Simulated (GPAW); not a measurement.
Entries from a set of simulations; values are calculated unless marked as measured.

## RbO (Immm): one start, several treatments of the self-energy

It takes space group Immm (No. 71, orthorhombic). Conventional cell: a = 4.201 Å, b = 5.983 Å, c = 7.075 Å, α = 90.00°, β = 90.00°, γ = 90.00°. Nearest to Rb lie 6 O at 2.85 to 2.86 Å. O has 1 O at 1.50 Å and 6 Rb at 2.85 to 2.86 Å nearest. Farther neighbours and most contacts between anions are not listed.

```
method                                  : DFT, LDA, plane waves, PAW (and 3 further levels or steps)
program                                 : GPAW 26.7.0
settings of one run                     : cutoff 600 eV, GPAW PAW setups 1.2.1 data release, 4×4×4 k-mesh, nbands 154
cost                                    : 6 runs, 6.4 min in all on 4 MPI ranks of Arm Neoverse V2, shared host (the runs of this entry)
notes                                   : The database entry behind the starting cell has ideal inner coordinates that were not refined. The cell and positions come from the Crystallography Open Database and are kept as given unless a step says otherwise. Limits: no spin-orbit coupling. Bands and cutoff are finite, so the gap is not at the basis limit. The miss can reach some tenths of an eV and take either sign; the mesh is an error of its own.
G0W0, Godby-Needs plasmon pole          : 3.554 eV
one-shot HSE06                          : 3.714 eV
G0W0, extrapolated in the cutoff        : 3.543 eV
one-shot PBE0                           : 4.485 eV
G0W0, full frequency, Hilbert transform : 3.523 eV
known limits                            : not at the basis limit; no spin-orbit coupling
```

One-shot HSE06: +0.160 eV against G0W0, Godby-Needs plasmon pole. G0W0, extrapolated in the cutoff: −0.011 eV against G0W0, Godby-Needs plasmon pole, at other bands or cutoff, so not like for like.

[Paths, hosts, dates, memory and timing lines, banners, echoed tables and standing remarks are left out of the program output.]

[Logs are printed without paths, hosts, clocks, repeated set-up lines and the standing remarks that a program may print on its own settings, such as how far it seeks lower states.]

[Runs of the session that timed out or met a known fault of the program may be left out.]

[Hosts, paths, dates, database ids (printed as entryN), source tags and the programs' standing remarks are cut or masked in the printed files.]
